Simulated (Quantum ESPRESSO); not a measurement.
# MnPt3: which magnetic order is lowest, part 2 of 2

A self-consistent run ends on one state, which hangs on the start. Several orders of MnPt3 are started in Quantum ESPRESSO and their energies compared.

Quantum ESPRESSO 7.5; PBE; plane waves with GBRV 1.5 PBE potentials, no spin-orbit coupling.

So far, absolute magnetization (μB): step 2 (run 1 (ferro +)) 4.48.

### Step 3. Run 2, typed as antiferro q=(0,1/2,1/2) +−

This order needs a doubled cell of 8 atoms. The wavevector q is in fractions of the reciprocal vectors of the crystal's primitive cell, as the cells of these inputs are built from it; moments change sign between cells as cos(2π q·R).

Input file pw.in:

```
&CONTROL
  calculation = 'scf'
  prefix = 'pwscf'
  outdir = './tmp'
  pseudo_dir = './pseudo'
  disk_io = 'nowf'
/
&SYSTEM
  ibrav = 0
  celldm(1) = 8
  nat = 8
  ntyp = 3
  ecutwfc = 40
  ecutrho = 280
  nbnd = 78
  occupations = 'smearing'
  smearing = 'fd'
  degauss = 0.00367493
  nspin = 2
  starting_magnetization(1) = 0.2333
  starting_magnetization(2) = -0.2333
  starting_magnetization(3) = 0
/
&ELECTRONS
  conv_thr = 1.6d-08
  electron_maxstep = 150
  mixing_beta = 0.3
/
ATOMIC_SPECIES
Mn1    54.9380 mn_pbe_v1.5.uspp.F.UPF
Mn2    54.9380 mn_pbe_v1.5.uspp.F.UPF
Pt    195.0840 pt_pbe_v1.4.uspp.F.UPF
CELL_PARAMETERS alat
   0.9212414857551    0.0000000000000    0.0000000000000
   0.0000000000000    1.8424829715101    0.0000000000000
   0.0000000000000    0.9212414857551    0.9212414857551
ATOMIC_POSITIONS crystal
Mn1     0.0000000000    0.0000000000    0.0000000000
Mn2     0.0000000000    0.5000000000    0.0000000000
Pt      0.0000000000    0.0000000000    0.5000000000
Pt      0.0000000000    0.5000000000    0.5000000000
Pt      0.5000000000    0.7500000000    0.5000000000
Pt      0.5000000000    0.2500000000    0.5000000000
Pt      0.5000000000    0.2500000000    0.0000000000
Pt      0.5000000000    0.7500000000    0.0000000000
K_POINTS automatic
8 4 8 0 0 0
```

Command:

```
$ OMP_NUM_THREADS=1 mpirun -n 4 pw.x -nk 4 -in pw.in > pw.out
```

What it wrote:

```text
[banner, memory and clock lines left out]
Program PWSCF v.7.5 starts

     Message from routine setup:
     using ibrav=0 with symmetry is DISCOURAGED, use correct ibrav instead

     bravais-lattice index     =            0
     lattice parameter (alat)  =       8.0000  a.u.
     unit-cell volume          =     800.6089 (a.u.)^3
     number of atoms/cell      =            8
     number of atomic types    =            3
     number of electrons       =       126.00
     number of Kohn-Sham states=           78
     kinetic-energy cutoff     =      40.0000  Ry
     charge density cutoff     =     280.0000  Ry
     scf convergence threshold =      1.6E-08
     mixing beta               =       0.3000
     number of iterations used =            8  plain     mixing
     Exchange-correlation=  SLA  PW   PBX  PBC
                           (   1   4   3   4   0   0   0)

     celldm(1)=   8.000000  celldm(2)=   0.000000  celldm(3)=   0.000000
     celldm(4)=   0.000000  celldm(5)=   0.000000  celldm(6)=   0.000000

     crystal axes: (cart. coord. in units of alat)
               a(1) = (   0.921241   0.000000   0.000000 )
               a(2) = (   0.000000   1.842483   0.000000 )
               a(3) = (   0.000000   0.921241   0.921241 )

     reciprocal axes: (cart. coord. in units 2 pi/alat)
               b(1) = (  1.085492  0.000000  0.000000 )
               b(2) = (  0.000000  0.542746 -0.542746 )
               b(3) = (  0.000000  0.000000  1.085492 )

     PseudoPot. # 1 for Mn read from file:
     mn_pbe_v1.5.uspp.F.UPF
     Pseudo is Ultrasoft + core correction, Zval = 15.0

     PseudoPot. # 2 for Mn read from file:
     mn_pbe_v1.5.uspp.F.UPF
     Pseudo is Ultrasoft + core correction, Zval = 15.0

     PseudoPot. # 3 for Pt read from file:
     pt_pbe_v1.4.uspp.F.UPF
     Pseudo is Ultrasoft + core correction, Zval = 16.0

     atomic species   valence    mass     pseudopotential
     Mn1              15.00    54.93800     Mn( 1.00)
     Mn2              15.00    54.93800     Mn( 1.00)
     Pt               16.00   195.08400     Pt( 1.00)

     Starting magnetic structure
     atomic species   magnetization
     Mn1             0.233
     Mn2            -0.233
     Pt              0.000

     16 Sym. Ops., with inversion, found

   Cartesian axes

     site n.     atom                  positions (alat units)
         1        Mn1    tau(   1) = (   0.0000000   0.0000000   0.0000000  )
         2        Mn2    tau(   2) = (   0.0000000   0.9212415   0.0000000  )
         3        Pt     tau(   3) = (   0.0000000   0.4606207   0.4606207  )
         4        Pt     tau(   4) = (   0.0000000   1.3818622   0.4606207  )
         5        Pt     tau(   5) = (   0.4606207   1.8424830   0.4606207  )
         6        Pt     tau(   6) = (   0.4606207   0.9212415   0.4606207  )
         7        Pt     tau(   7) = (   0.4606207   0.4606207   0.0000000  )
         8        Pt     tau(   8) = (   0.4606207   1.3818622   0.0000000  )

     number of k points=    45  Fermi-Dirac smearing, width (Ry)=  0.0037
                       cart. coord. in units 2pi/alat
        k(    1) = (   0.0000000   0.0000000   0.0000000), wk =   0.0039062
        k(    2) = (   0.0000000   0.0000000   0.1356865), wk =   0.0156250
        k(    3) = (   0.0000000   0.0000000   0.2713729), wk =   0.0156250
        k(    4) = (   0.0000000   0.0000000   0.4070594), wk =   0.0156250
        k(    5) = (   0.0000000   0.0000000  -0.5427459), wk =   0.0039062
        [... 40 further k-points ...]

     Dense  grid:    63215 G-vectors     FFT dimensions: (  40,  80,  60)

     Smooth grid:    27285 G-vectors     FFT dimensions: (  30,  60,  45)

     Check: negative core charge=   -0.000018
     Generating pointlists ...
     new r_m :   0.2687 (alat units)  2.1497 (a.u.) for type    1
     new r_m :   0.2687 (alat units)  2.1497 (a.u.) for type    2
     new r_m :   0.2687 (alat units)  2.1497 (a.u.) for type    3

     Initial potential from superposition of free atoms

     starting charge     121.9998, renormalised to     126.0000

     negative rho (up, down):  5.658E-01 5.658E-01
     Starting wfcs are   98 randomized atomic wfcs

     Self-consistent Calculation

     iteration #  1     ecut=    40.00 Ry     beta= 0.30
     Davidson diagonalization with overlap
     ethr =  1.00E-02,  avg # of iterations =  2.0

     negative rho (up, down):  5.377E-01 5.377E-01

     total energy              =   -1685.65200969 Ry
     estimated scf accuracy    <       8.47731315 Ry

     total magnetization       =     0.00 Bohr mag/cell
     absolute magnetization    =     5.97 Bohr mag/cell

     iteration #  2     ecut=    40.00 Ry     beta= 0.30
     Davidson diagonalization with overlap
     ethr =  6.73E-03,  avg # of iterations =  2.0

     negative rho (up, down):  5.367E-01 5.367E-01

     total energy              =   -1684.91361236 Ry
     estimated scf accuracy    <      15.09391867 Ry

     total magnetization       =     0.00 Bohr mag/cell
     absolute magnetization    =     3.37 Bohr mag/cell

     [... further iterations left out ...]

     iteration # 15     ecut=    40.00 Ry     beta= 0.30
     Davidson diagonalization with overlap
     ethr =  1.85E-11,  avg # of iterations =  2.2

     negative rho (up, down):  5.187E-01 5.187E-01

     total energy              =   -1686.79331117 Ry
     estimated scf accuracy    <       0.00000002 Ry

     total magnetization       =    -0.00 Bohr mag/cell
     absolute magnetization    =     8.21 Bohr mag/cell

     iteration # 16     ecut=    40.00 Ry     beta= 0.30
     Davidson diagonalization with overlap
     ethr =  1.48E-11,  avg # of iterations =  1.6

     negative rho (up, down):  5.187E-01 5.187E-01

     Magnetic moment per site  (integrated on atomic sphere of radius R)
     atom   1 (R=0.269)  charge= 13.6807  magn=  3.7563
     atom   2 (R=0.269)  charge= 13.6807  magn= -3.7563
     atom   3 (R=0.269)  charge= 14.0365  magn=  0.0000
     atom   4 (R=0.269)  charge= 14.0365  magn=  0.0000
     atom   5 (R=0.269)  charge= 14.0407  magn=  0.0000
     atom   6 (R=0.269)  charge= 14.0407  magn=  0.0000
     atom   7 (R=0.269)  charge= 14.0407  magn=  0.0000
     atom   8 (R=0.269)  charge= 14.0407  magn=  0.0000

     End of self-consistent calculation

     [... lines left out ...]
     the Fermi energy is    20.8444 ev

!    total energy              =   -1686.79331118 Ry
     estimated scf accuracy    <          1.5E-09 Ry
     smearing contrib. (-TS)   =      -0.00356283 Ry
     internal energy E=F+TS    =   -1686.78974835 Ry

     The total energy is F=E-TS. E is the sum of the following terms:
     one-electron contribution =    -316.18190253 Ry
     hartree contribution      =     259.41882841 Ry
     xc contribution           =    -395.00291950 Ry
     ewald contribution        =   -1235.02375474 Ry

     total magnetization       =     0.00 Bohr mag/cell
     absolute magnetization    =     8.21 Bohr mag/cell

     convergence has been achieved in  16 iterations
```

Wall time 2.4 min (4 MPI ranks of Intel Xeon Platinum 8375C at 2.90GHz (Ice Lake), shared host); peak memory 0.96 GiB; 9.6 min of CPU time.

Spin moment in the atom's sphere by atom:

```csv
atom,spin moment in the atom's sphere (μB)
Mn1,3.76
Mn2,-3.76
Pt3,0.00
Pt4,0.00
Pt5,0.00
Pt6,0.00
Pt7,0.00
Pt8,0.00
```

Read from the output:

```yaml
smearing_term_ts: 0.04847 eV
magnetization: 0 μB
absolute_magnetization: 8.208 μB
final_state: antiferromagnetic
```

Spin density in the bc plane at fractional x = 0.000, with atoms of Mn and Pt within 0.2 Å of it.

Ten even steps from '_' (-5.3 e/Å³) to '@' (5.3 e/Å³), each cell a mean:
```
@@%%**++++++========--__..--======++++++++**
**##**++++++++========--::--========++++++++
++++++++++++++======================++++++++
++++++++++++++====++================++++==++
==++++++++++++====++++++============++++====
====++++++++++====++==++++==========++++==++
++++==++++++++====++++====++========++++====
++====++========++++====++++==++++++++====++
++====++++========++++==++++====++++++++====
======++++==========++++++++====++++++++++==
++====++++==============++++====++++++++++++
++++==++++================++====++++++++++++
++++++++==========--==========++++++++++**++
**++++++++========::..--========++++++++##%%
@@##++++++++======--____::========++++++**@@
```
Columns run along b (7.8 Å), rows up along c (5.5 Å). Atoms in or near the plane, at fractional coordinates: Mn at (0.00, 0.00), Mn at (0.50, 0.00), Pt at (0.00, 0.50), Pt at (0.50, 0.50).

Valence density in the bc plane at fractional x = 0.000, with atoms of Mn and Pt within 0.2 Å of it. It is the smooth field of the valence electrons, not physical close to the nuclei.

Values in e/Å³, 8 rows by 16 columns, each cell a mean:
```
12  9  1  0  0  0  0  4 12  9  1  0  0  0  0  4
 1  1  1  0  0  0  0  0  1  1  1  0  0  0  0  0
 1  0  0  0  0  1  3  3  1  0  0  0  0  1  3  3
 2  3  0  0  0  1  4  4  2  3  0  0  0  1  4  4
 4  6  2  0  0  0  1  4  4  6  2  0  0  0  1  4
 1  2  1  1  0  0  0  0  1  2  1  1  0  0  0  0
 1  0  0  0  0  0  2  3  1  0  0  0  0  0  2  3
10  2  0  0  0  0  3 15 10  2  0  0  0  0  3 15
```
Columns run along b (7.8 Å), rows up along c (5.5 Å). Atoms in or near the plane, at fractional coordinates: Mn at (0.00, 0.00), Mn at (0.50, 0.00), Pt at (0.00, 0.50), Pt at (0.50, 0.50).

### Step 4. Start 3: antiferro q=(0,0,1/2) +−

The cell is doubled to 8 atoms to hold this order.

Input file pw.in:

```
&CONTROL
  calculation = 'scf'
  prefix = 'pwscf'
  outdir = './tmp'
  pseudo_dir = './pseudo'
  disk_io = 'nowf'
/
&SYSTEM
  ibrav = 0
  celldm(1) = 8
  nat = 8
  ntyp = 3
  ecutwfc = 40
  ecutrho = 280
  nbnd = 78
  occupations = 'smearing'
  smearing = 'fd'
  degauss = 0.00367493
  nspin = 2
  starting_magnetization(1) = 0.2333
  starting_magnetization(2) = -0.2333
  starting_magnetization(3) = 0
/
&ELECTRONS
  conv_thr = 1.6d-08
  electron_maxstep = 150
  mixing_beta = 0.3
/
ATOMIC_SPECIES
Mn1    54.9380 mn_pbe_v1.5.uspp.F.UPF
Mn2    54.9380 mn_pbe_v1.5.uspp.F.UPF
Pt    195.0840 pt_pbe_v1.4.uspp.F.UPF
CELL_PARAMETERS alat
   0.9212414857551    0.0000000000000    0.0000000000000
   0.0000000000000    0.9212414857551    0.0000000000000
   0.0000000000000    0.0000000000000    1.8424829715101
ATOMIC_POSITIONS crystal
Mn1     0.0000000000    0.0000000000    0.0000000000
Mn2     0.0000000000    0.0000000000    0.5000000000
Pt      0.0000000000    0.5000000000    0.2500000000
Pt      0.0000000000    0.5000000000    0.7500000000
Pt      0.5000000000    0.0000000000    0.2500000000
Pt      0.5000000000    0.0000000000    0.7500000000
Pt      0.5000000000    0.5000000000    0.0000000000
Pt      0.5000000000    0.5000000000    0.5000000000
K_POINTS automatic
8 8 4 0 0 0
```

What it wrote:

```text
     [... lines left out ...]
Program PWSCF v.7.5 starts
     [... lines left out ...]
     number of atoms/cell      =            8
     [... lines left out ...]
     number of electrons       =       126.00
     number of Kohn-Sham states=           78
     kinetic-energy cutoff     =      40.0000  Ry
     charge density cutoff     =     280.0000  Ry
     scf convergence threshold =      1.6E-08
     [... lines left out ...]
     16 Sym. Ops., with inversion, found
     [... lines left out ...]
     number of k points=    45  Fermi-Dirac smearing, width (Ry)=  0.0037
     [... lines left out ...]
     iteration # 16     ecut=    40.00 Ry     beta= 0.30
     [... lines left out ...]
     Magnetic moment per site  (integrated on atomic sphere of radius R)
     atom   1 (R=0.269)  charge= 13.6810  magn=  3.7548
     atom   2 (R=0.269)  charge= 13.6809  magn= -3.7548
     atom   3 (R=0.269)  charge= 14.0404  magn=  0.0000
     atom   4 (R=0.269)  charge= 14.0404  magn=  0.0000
     atom   5 (R=0.269)  charge= 14.0404  magn=  0.0000
     atom   6 (R=0.269)  charge= 14.0404  magn=  0.0000
     atom   7 (R=0.269)  charge= 14.0352  magn=  0.0435
     atom   8 (R=0.269)  charge= 14.0352  magn= -0.0435
     [... lines left out ...]
     the Fermi energy is    20.8404 ev
!    total energy              =   -1686.79156211 Ry
     estimated scf accuracy    <          8.1E-09 Ry
     smearing contrib. (-TS)   =      -0.00425828 Ry
     [... lines left out ...]
     total magnetization       =     0.00 Bohr mag/cell
     absolute magnetization    =     8.29 Bohr mag/cell
     convergence has been achieved in  16 iterations
```

The job ended after 1.9 min (4 MPI ranks; peak memory 0.92 GiB; 7.7 min of CPU time).

Spin moment in the atom's sphere by atom:

```csv
atom,spin moment in the atom's sphere (μB)
Mn1,3.75
Mn2,-3.75
Pt3,0.00
Pt4,0.00
Pt5,0.00
Pt6,0.00
Pt7,0.04
Pt8,-0.04
```

Numbers from this step:

```yaml
smearing_term_ts: 0.05794 eV
magnetization: 0 μB
absolute_magnetization: 8.289 μB
final_state: antiferromagnetic
```

### Step 5. Start 4: antiferro q=(1/2,1/2,1/2) +−

The cell is doubled to 8 atoms to hold this order.

Input file pw.in:

```
&CONTROL
  calculation = 'scf'
  prefix = 'pwscf'
  outdir = './tmp'
  pseudo_dir = './pseudo'
  disk_io = 'nowf'
/
&SYSTEM
  ibrav = 0
  celldm(1) = 8
  nat = 8
  ntyp = 3
  ecutwfc = 40
  ecutrho = 280
  nbnd = 78
  occupations = 'smearing'
  smearing = 'fd'
  degauss = 0.00367493
  nspin = 2
  starting_magnetization(1) = 0.2333
  starting_magnetization(2) = -0.2333
  starting_magnetization(3) = 0
/
&ELECTRONS
  conv_thr = 1.6d-08
  electron_maxstep = 150
  mixing_beta = 0.3
/
ATOMIC_SPECIES
Mn1    54.9380 mn_pbe_v1.5.uspp.F.UPF
Mn2    54.9380 mn_pbe_v1.5.uspp.F.UPF
Pt    195.0840 pt_pbe_v1.4.uspp.F.UPF
CELL_PARAMETERS alat
   1.8424829715101    0.0000000000000    0.0000000000000
   0.9212414857551    0.9212414857551    0.0000000000000
   0.9212414857551    0.0000000000000    0.9212414857551
ATOMIC_POSITIONS crystal
Mn1     0.0000000000    0.0000000000    0.0000000000
Mn2     0.5000000000    0.0000000000    0.0000000000
Pt      0.5000000000    0.5000000000    0.5000000000
Pt      0.0000000000    0.5000000000    0.5000000000
Pt      0.0000000000    0.0000000000    0.5000000000
Pt      0.5000000000    0.0000000000    0.5000000000
Pt      0.0000000000    0.5000000000    0.0000000000
Pt      0.5000000000    0.5000000000    0.0000000000
K_POINTS automatic
4 8 8 0 0 0
```

What it wrote:

```text
     [... lines left out ...]
Program PWSCF v.7.5 starts
     [... lines left out ...]
     number of atoms/cell      =            8
     [... lines left out ...]
     number of electrons       =       126.00
     number of Kohn-Sham states=           78
     kinetic-energy cutoff     =      40.0000  Ry
     charge density cutoff     =     280.0000  Ry
     scf convergence threshold =      1.6E-08
     [... lines left out ...]
     48 Sym. Ops., with inversion, found
     [... lines left out ...]
     number of k points=    19  Fermi-Dirac smearing, width (Ry)=  0.0037
     [... lines left out ...]
     iteration # 20     ecut=    40.00 Ry     beta= 0.30
     [... lines left out ...]
     Magnetic moment per site  (integrated on atomic sphere of radius R)
     atom   1 (R=0.269)  charge= 13.6754  magn=  3.7486
     atom   2 (R=0.269)  charge= 13.6754  magn= -3.7485
     atom   3 (R=0.269)  charge= 14.0394  magn=  0.0000
     atom   4 (R=0.269)  charge= 14.0394  magn=  0.0000
     atom   5 (R=0.269)  charge= 14.0395  magn=  0.0000
     atom   6 (R=0.269)  charge= 14.0395  magn=  0.0000
     atom   7 (R=0.269)  charge= 14.0395  magn=  0.0000
     atom   8 (R=0.269)  charge= 14.0395  magn=  0.0000
     [... lines left out ...]
     the Fermi energy is    20.8367 ev
!    total energy              =   -1686.76710456 Ry
     estimated scf accuracy    <       0.00000002 Ry
     smearing contrib. (-TS)   =      -0.00618697 Ry
     [... lines left out ...]
     total magnetization       =     0.00 Bohr mag/cell
     absolute magnetization    =     8.07 Bohr mag/cell
     convergence has been achieved in  20 iterations
```

Run time: 1.8 min. Hardware: 4 MPI ranks; peak memory 0.86 GiB.

This step gave:

* smearing term TS: 0.08418 eV
* magnetization: 0 μB
* absolute magnetization: 8.073 μB
* final state: antiferromagnetic
* largest moment: 3.749 μB

### Step 6. Run 5, typed as no spin polarisation

Input file pw.in:

```
&CONTROL
  calculation = 'scf'
  prefix = 'pwscf'
  outdir = './tmp'
  pseudo_dir = './pseudo'
  disk_io = 'nowf'
/
&SYSTEM
  ibrav = 0
  celldm(1) = 8
  nat = 4
  ntyp = 2
  ecutwfc = 40
  ecutrho = 280
  nbnd = 41
  occupations = 'smearing'
  smearing = 'fd'
  degauss = 0.00367493
/
&ELECTRONS
  conv_thr = 8d-09
  electron_maxstep = 150
  mixing_beta = 0.3
/
ATOMIC_SPECIES
Mn     54.9380 mn_pbe_v1.5.uspp.F.UPF
Pt    195.0840 pt_pbe_v1.4.uspp.F.UPF
CELL_PARAMETERS alat
   0.9212414857551    0.0000000000000    0.0000000000000
   0.0000000000000    0.9212414857551    0.0000000000000
   0.0000000000000    0.0000000000000    0.9212414857551
ATOMIC_POSITIONS crystal
Mn      0.0000000000    0.0000000000    0.0000000000
Pt      0.0000000000    0.5000000000    0.5000000000
Pt      0.5000000000    0.0000000000    0.5000000000
Pt      0.5000000000    0.5000000000    0.0000000000
K_POINTS automatic
8 8 8 0 0 0
```

What it wrote:

```text
     [... lines left out ...]
Program PWSCF v.7.5 starts
     [... lines left out ...]
     number of atoms/cell      =            4
     [... lines left out ...]
     number of electrons       =        63.00
     number of Kohn-Sham states=           41
     kinetic-energy cutoff     =      40.0000  Ry
     charge density cutoff     =     280.0000  Ry
     scf convergence threshold =      8.0E-09
     [... lines left out ...]
     48 Sym. Ops., with inversion, found
     [... lines left out ...]
     number of k points=    35  Fermi-Dirac smearing, width (Ry)=  0.0037
     [... lines left out ...]
     iteration # 14     ecut=    40.00 Ry     beta= 0.30
     [... lines left out ...]
     the Fermi energy is    20.8637 ev
!    total energy              =    -843.28699692 Ry
     estimated scf accuracy    <          8.9E-10 Ry
     smearing contrib. (-TS)   =      -0.00523813 Ry
     [... lines left out ...]
     convergence has been achieved in  14 iterations
```

Run time: 10 s. Hardware: 4 MPI ranks; peak memory 0.41 GiB; 40 s of CPU time.

Numbers from this step:

```yaml
smearing_term_ts: 0.07127 eV
final_state: non-magnetic (no spin polarisation)
```

### Step 7. The states side by side

An order is kept where moments of 0.15 μB or more survive with the typed signs; meshes match where a doubled cell samples the same k points as the first cell.

Orders:

```csv
start,final state,typed order kept,energy over the lowest (meV a seeded atom),largest site moment (μB),net moment (μB a cell of the first run),mesh matched,CPU time (s)
ferro +,ferromagnetic,yes,0,3.775,4.215,yes,77.86
"antiferro q=(0,1/2,1/2) +-",antiferromagnetic,yes,26.78,3.756,0,yes,577.1
"antiferro q=(0,0,1/2) +-",antiferromagnetic,yes,38.68,3.755,0,yes,461.6
"antiferro q=(1/2,1/2,1/2) +-",antiferromagnetic,yes,205.1,3.749,0,yes,425.4
no spin polarisation,non-magnetic,-,1519,0,0,yes,39.83
```

### Step 8. Summary of results

* lowest state found: ferromagnetic (from ferro +)
* largest site moment: 3.78 μB
* next state with moments: antiferromagnetic, 26.8 meV a seeded atom higher
* state without moments: 1519 meV a seeded atom higher

What this shows: Forming the moments gains more than four times the spread of the orders, as local moments do. Only these 5 starts were compared; other wavevectors, canted and longer-period orders were not.

[Logs and program files are shortened in this print: banners, set-up blocks, solver, clock and traceback lines can be left out without a mark of their own.]

[Logs are printed without paths, hosts, clocks, repeated set-up lines and the standing remarks that a program may print on its own settings, such as how far it seeks lower states.]

[Hosts, paths, dates, database ids (printed as entryN), source tags and the programs' standing remarks are cut or masked in the printed files.]

[Where a cell is said to come from a database of computed structures, the database is the Materials Project.]
